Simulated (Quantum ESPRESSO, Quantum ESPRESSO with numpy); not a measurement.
# GaN: band edges against volume, part 3 of 3

How do the gap and the masses of GaN follow its volume? The cell was relaxed beforehand at this level; its volume lies 2.9 % over that of the starting entry.

Quantum ESPRESSO 7.5; DFT PBE, scalar-relativistic, plane waves, PseudoDojo norm-conserving pseudopotentials, table sr-pbe-0.4.1-standard.

So far, gap (eV): step 4 (band edges, V/V0 = 1) 1.57; step 10 (cell volume -4.0 %) 1.84; step 12 (cell volume +4.0 %) 1.32; step 14 (cell volume -6.0 %) 1.98; step 16 (cell volume +6.0 %) 1.20.

**18. Band edges, V/V0 = 0.91**

File bands.in:

```
&control
  verbosity = 'high'
   calculation = 'bands'
   prefix = 'x'
   outdir = './tmp'
   pseudo_dir = './pseudo'
/
&system
  nbnd = 17
   ibrav = 0
   nat = 2
   ntyp = 2
   ecutwfc = 84.0
   occupations = 'smearing'
   smearing = 'gaussian'
   degauss = 0.001
/
&electrons
  diago_full_acc = .true.
  diago_thr_init = 1.0d-9
   conv_thr = 1.0d-10
   mixing_beta = 0.7
   electron_maxstep = 100
/
ATOMIC_SPECIES
 Ga     69.7230  Ga.upf
 N      14.0070  N.upf
CELL_PARAMETERS angstrom
     0.000000000    2.204337213    2.204337213
     2.204337213    0.000000000    2.204337213
     2.204337213    2.204337213    0.000000000
ATOMIC_POSITIONS crystal
 Ga     0.000000000   0.000000000   0.000000000
 N      0.250000000   0.250000000   0.250000000
K_POINTS crystal
 106
   0.000000000  0.000000000  0.000000000 1
   0.000000000  0.002806649  0.002806649 1
   0.002806649  0.000000000  0.002806649 1
   0.002806649  0.002806649  0.000000000 1
   0.001984601  0.001984601  0.003969202 1
  -0.001984601  0.001984601  0.000000000 1
   0.001984601  0.003969202  0.001984601 1
  -0.001984601  0.000000000  0.001984601 1
      [... 98 more points cut here ...]
```

Command:

```sh
$ OMP_NUM_THREADS=1 mpirun -n 4 pw.x -nk 4 -in bands.in > bands.out
```

The program printed:

```text
[banner, memory and clock lines left out]
Program PWSCF v.7.5

     Atomic positions and unit cell read from directory:
     ./tmp/x.save/

     Message from routine setup:
     using ibrav=0 with symmetry is DISCOURAGED, use correct ibrav instead

     G-vector sticks info

     bravais-lattice index     =            0
     lattice parameter (alat)  =       5.8910  a.u.
     unit-cell volume          =     144.5642 (a.u.)^3
     number of atoms/cell      =            2
     number of atomic types    =            2
     number of electrons       =        18.00
[...]
k = 0.0040-0.0000 0.0000 (  1893 PWs)   bands (ev):

    -4.7942  -1.9622  -1.9622  -1.9622  -1.5845  -1.5844  11.6932  11.6941
[...]
31.0404

          k =-0.0000 0.0040 0.0000 (  1893 PWs)   bands (ev):

[...]
31.0404

          k = 0.0000-0.0000 0.0040 (  1893 PWs)   bands (ev):

[...]
31.0404

     [... levels at further points cut ...]
          k = 0.0086-0.0086-0.0086 (  1899 PWs)   bands (ev):

    -4.7924  -1.9620  -1.9620  -1.9618  -1.5845  -1.5845  11.6726  11.6926
    11.6926  13.9040  22.4707  22.4826  22.4826  30.2073  30.9805  30.9805
    31.0352

     XML data file, pseudopotentials, collected wavefunctions
```

It took 7.4 s on 4 MPI ranks of Arm Neoverse V2, shared host; peak memory 0.2 GiB.

Principal masses from central differences at 0.008 and 0.03 1/Å; none where several bands meet, where no mass tensor could be fitted or where the gap at the point is too small for a parabola; 0.04 and 0.08 1/Å away from Γ, extrapolated to zero step, since the plane-wave count jumps with k. Band extrema:

```tsv
band	point	k1	k2	k3	valleys in the zone	degeneracy	E - E_VBM (eV)	direct gap there (eV)	m1 (m_e)	m2 (m_e)	m3 (m_e)	DOS mass of one valley (m_e)	conductivity mass (m_e)	non-parabolicity (1/eV)
conduction	Γ	0	0	0	1	1	2.192	2.192	0.191	0.191	0.191	0.191	0.191	-
valence	Γ	0	0	0	1	3	0	2.192	-	-	-	-	-	-
```

The gap is 2.192 eV, +617 meV against the first member of the series.

**19. Cell, V/V0 = 0.88**

The cell differs from the one that the last finished run ended in (a 3.117 → 3.083 Å, b 3.117 → 3.083 Å, c 3.117 → 3.083 Å).

File scf.in:

```
&control
   calculation = 'scf'
   prefix = 'x'
   outdir = './tmp'
   pseudo_dir = './pseudo'
   tprnfor = .true.
   tstress = .true.
/
&system
   ibrav = 0
   nat = 2
   ntyp = 2
   ecutwfc = 84.0
   occupations = 'smearing'
   smearing = 'gaussian'
   degauss = 0.001
/
&electrons
   conv_thr = 1.0d-10
   mixing_beta = 0.7
   electron_maxstep = 100
/
ATOMIC_SPECIES
 Ga     69.7230  Ga.upf
 N      14.0070  N.upf
CELL_PARAMETERS angstrom
     0.000000000    2.179842550    2.179842550
     2.179842550    0.000000000    2.179842550
     2.179842550    2.179842550    0.000000000
ATOMIC_POSITIONS crystal
 Ga     0.000000000   0.000000000   0.000000000
 N      0.250000000   0.250000000   0.250000000
K_POINTS automatic
 8 8 8 0 0 0
```

Command:

```sh
$ OMP_NUM_THREADS=1 mpirun -n 4 pw.x -nk 4 -in scf.in > scf.out
```

The program printed:

```text
[banner, memory and clock lines left out]
Program PWSCF v.7.5

     Message from routine setup:
     using ibrav=0 with symmetry is DISCOURAGED, use correct ibrav instead

     G-vector sticks info

     bravais-lattice index     =            0
     lattice parameter (alat)  =       5.8256  a.u.
     unit-cell volume          =     139.7983 (a.u.)^3
     number of atoms/cell      =            2
     number of atomic types    =            2
[...]
Total force =     0.000000     Total SCF correction =     0.000000

     Computing stress (Cartesian axis) and pressure

          total   stress  (Ry/bohr**3)                   (kbar)     P=      291.84
   0.00198390   0.00000000   0.00000000          291.84        0.00        0.00
   0.00000000   0.00198390   0.00000000            0.00      291.84        0.00
   0.00000000   0.00000000   0.00198390            0.00        0.00      291.84

     XML data file, charge density, pseudopotentials, collected wavefunctions
[key lines of the parts left out:]
!    total energy              =    -173.74364900 Ry
the Fermi energy is    13.4088 ev
convergence has been achieved in  12 iterations
```

Run time: 4 s. Hardware: 4 MPI ranks; peak memory 0.2 GiB; 16 s of CPU time.

The pressure is 29.18 GPa.

The run ends at a pressure of 29.18 GPa.

**20. Band edges, V/V0 = 0.88**

File bands.in:

```
&control
  verbosity = 'high'
   calculation = 'bands'
   prefix = 'x'
   outdir = './tmp'
   pseudo_dir = './pseudo'
/
&system
  nbnd = 17
   ibrav = 0
   nat = 2
   ntyp = 2
   ecutwfc = 84.0
   occupations = 'smearing'
   smearing = 'gaussian'
   degauss = 0.001
/
&electrons
  diago_full_acc = .true.
  diago_thr_init = 1.0d-9
   conv_thr = 1.0d-10
   mixing_beta = 0.7
   electron_maxstep = 100
/
ATOMIC_SPECIES
 Ga     69.7230  Ga.upf
 N      14.0070  N.upf
CELL_PARAMETERS angstrom
     0.000000000    2.179842550    2.179842550
     2.179842550    0.000000000    2.179842550
     2.179842550    2.179842550    0.000000000
ATOMIC_POSITIONS crystal
 Ga     0.000000000   0.000000000   0.000000000
 N      0.250000000   0.250000000   0.250000000
K_POINTS crystal
 106
   0.000000000  0.000000000  0.000000000 1
   0.000000000  0.002775462  0.002775462 1
   0.002775462  0.000000000  0.002775462 1
   0.002775462  0.002775462  0.000000000 1
   0.001962548  0.001962548  0.003925096 1
  -0.001962548  0.001962548  0.000000000 1
   0.001962548  0.003925096  0.001962548 1
  -0.001962548  0.000000000  0.001962548 1
      [... 98 more points cut here ...]
```

Command:

```sh
$ OMP_NUM_THREADS=1 mpirun -n 4 pw.x -nk 4 -in bands.in > bands.out
```

The program printed:

```text
[banner, memory and clock lines left out]
Program PWSCF v.7.5

     Atomic positions and unit cell read from directory:
     ./tmp/x.save/

     Message from routine setup:
     using ibrav=0 with symmetry is DISCOURAGED, use correct ibrav instead

     G-vector sticks info

     bravais-lattice index     =            0
     lattice parameter (alat)  =       5.8256  a.u.
     unit-cell volume          =     139.7983 (a.u.)^3
     number of atoms/cell      =            2
     number of atomic types    =            2
     number of electrons       =        18.00
[...]
k = 0.0039-0.0000 0.0000 (  1837 PWs)   bands (ev):

    -4.5184  -1.4359  -1.4359  -1.4359  -1.0171  -1.0171  12.2829  12.2838
[...]
31.8888

          k =-0.0000 0.0039 0.0000 (  1837 PWs)   bands (ev):

[...]
31.8888

          k = 0.0000-0.0000 0.0039 (  1837 PWs)   bands (ev):

[...]
31.8888

     [... levels at further points cut ...]
          k = 0.0085-0.0085-0.0085 (  1834 PWs)   bands (ev):

    -4.5166  -1.4356  -1.4356  -1.4354  -1.0171  -1.0171  12.2635  12.2822
    12.2822  14.7117  23.2807  23.2925  23.2925  31.2371  31.8299  31.8299
    31.8914

     XML data file, pseudopotentials, collected wavefunctions
```

Run time: 7.3 s. Hardware: 4 MPI ranks; peak memory 0.2 GiB; 29 s of CPU time.

Principal masses from central differences at 0.008 and 0.03 1/Å; none where several bands meet, where no mass tensor could be fitted or where the gap at the point is too small for a parabola; 0.04 and 0.08 1/Å away from Γ, extrapolated to zero step, since the plane-wave count jumps with k. Band extrema:

```tsv
band	point	k1	k2	k3	valleys in the zone	degeneracy	E - E_VBM (eV)	direct gap there (eV)	m1 (m_e)	m2 (m_e)	m3 (m_e)	DOS mass of one valley (m_e)	conductivity mass (m_e)	non-parabolicity (1/eV)
conduction	Γ	0	0	0	1	1	2.411	2.411	0.207	0.207	0.207	0.207	0.207	-
valence	Γ	0	0	0	1	3	0	2.411	-	-	-	-	-	-
```

The gap is 2.411 eV, +836 meV against the first member of the series.

**21. The series**

This step: DFT PBE, scalar-relativistic, plane waves, PseudoDojo norm-conserving pseudopotentials, table sr-pbe-0.4.1-standard (Quantum ESPRESSO with numpy post-processing).

Volume imposed; symmetry fixes shape and sites; hole masses are thermal values and scatter by a few per cent. Series, by row:

```tsv
V/V0	strain of the first free axis	strain of the second free axis	pressure (GPa)	volume (Å³/atom)	gap (eV)	VBM	CBM	electron conductivity mass (m_e)	hole conductivity mass (m_e)
0.88	-	-	29.18	10.36	2.411	Γ	Γ	0.207	0.948
0.91	-	-	20.02	10.71	2.192	Γ	Γ	0.191	0.962
0.94	-	-	12.25	11.06	1.979	Γ	Γ	0.175	0.977
0.96	-	-	7.72	11.3	1.841	Γ	Γ	0.164	0.986
0.98	-	-	3.66	11.54	1.707	Γ	Γ	0.154	0.996
1	-	-	0.01	11.77	1.575	Γ	Γ	0.144	1
1.02	-	-	-3.26	12.01	1.446	Γ	Γ	0.134	1.01
1.04	-	-	-6.18	12.24	1.32	Γ	Γ	0.124	1.02
1.06	-	-	-8.81	12.48	1.197	Γ	Γ	0.114	1.03
```

**22. Outcome**

```yaml
v_v0_0p88: gap 2.411 eV, electron conductivity mass 0.207 mₑ, pressure 29.2 GPa
v_v0_0p91: gap 2.192 eV, electron conductivity mass 0.191 mₑ, pressure 20.0 GPa
v_v0_0p94: gap 1.979 eV, electron conductivity mass 0.175 mₑ, pressure 12.2 GPa
v_v0_0p96: gap 1.841 eV, electron conductivity mass 0.164 mₑ, pressure 7.7 GPa
v_v0_0p98: gap 1.707 eV, electron conductivity mass 0.154 mₑ, pressure 3.7 GPa
v_v0_1: gap 1.575 eV, electron conductivity mass 0.144 mₑ, pressure 0.0 GPa
v_v0_1p02: gap 1.446 eV, electron conductivity mass 0.134 mₑ, pressure -3.3 GPa
v_v0_1p04: gap 1.320 eV, electron conductivity mass 0.124 mₑ, pressure -6.2 GPa
v_v0_1p06: gap 1.197 eV, electron conductivity mass 0.114 mₑ, pressure -8.8 GPa
```

In words: A parabola through the 5 volumes nearest rest with the conduction minimum at Γ gives dE_g/dlnV = -6.51 eV at V/V0 = 1, and the pressures give a bulk modulus of 173 GPa there, so the gap moves by 38 meV/GPa. The structure type is kept, and no dislocations or phase changes relieve the strain. Masses in the series are curvatures where the edge is a single band and thermal averages where it is degenerate or crowded, so they are not all alike in kind. Semilocal functionals usually give gaps that are too small, and light masses that are too light along with them. Spin–orbit coupling is left out, which can shift and split bands of the heavier elements.

[Launcher and loader lines and one remark on files are left out of these logs.]

[Logs are printed without paths, hosts, clocks, repeated set-up lines and the standing remarks that a program may print on its own settings, such as how far it seeks lower states.]

[Hosts, paths, dates, database ids (printed as entryN), source tags and the programs' standing remarks are cut or masked in the printed files.]
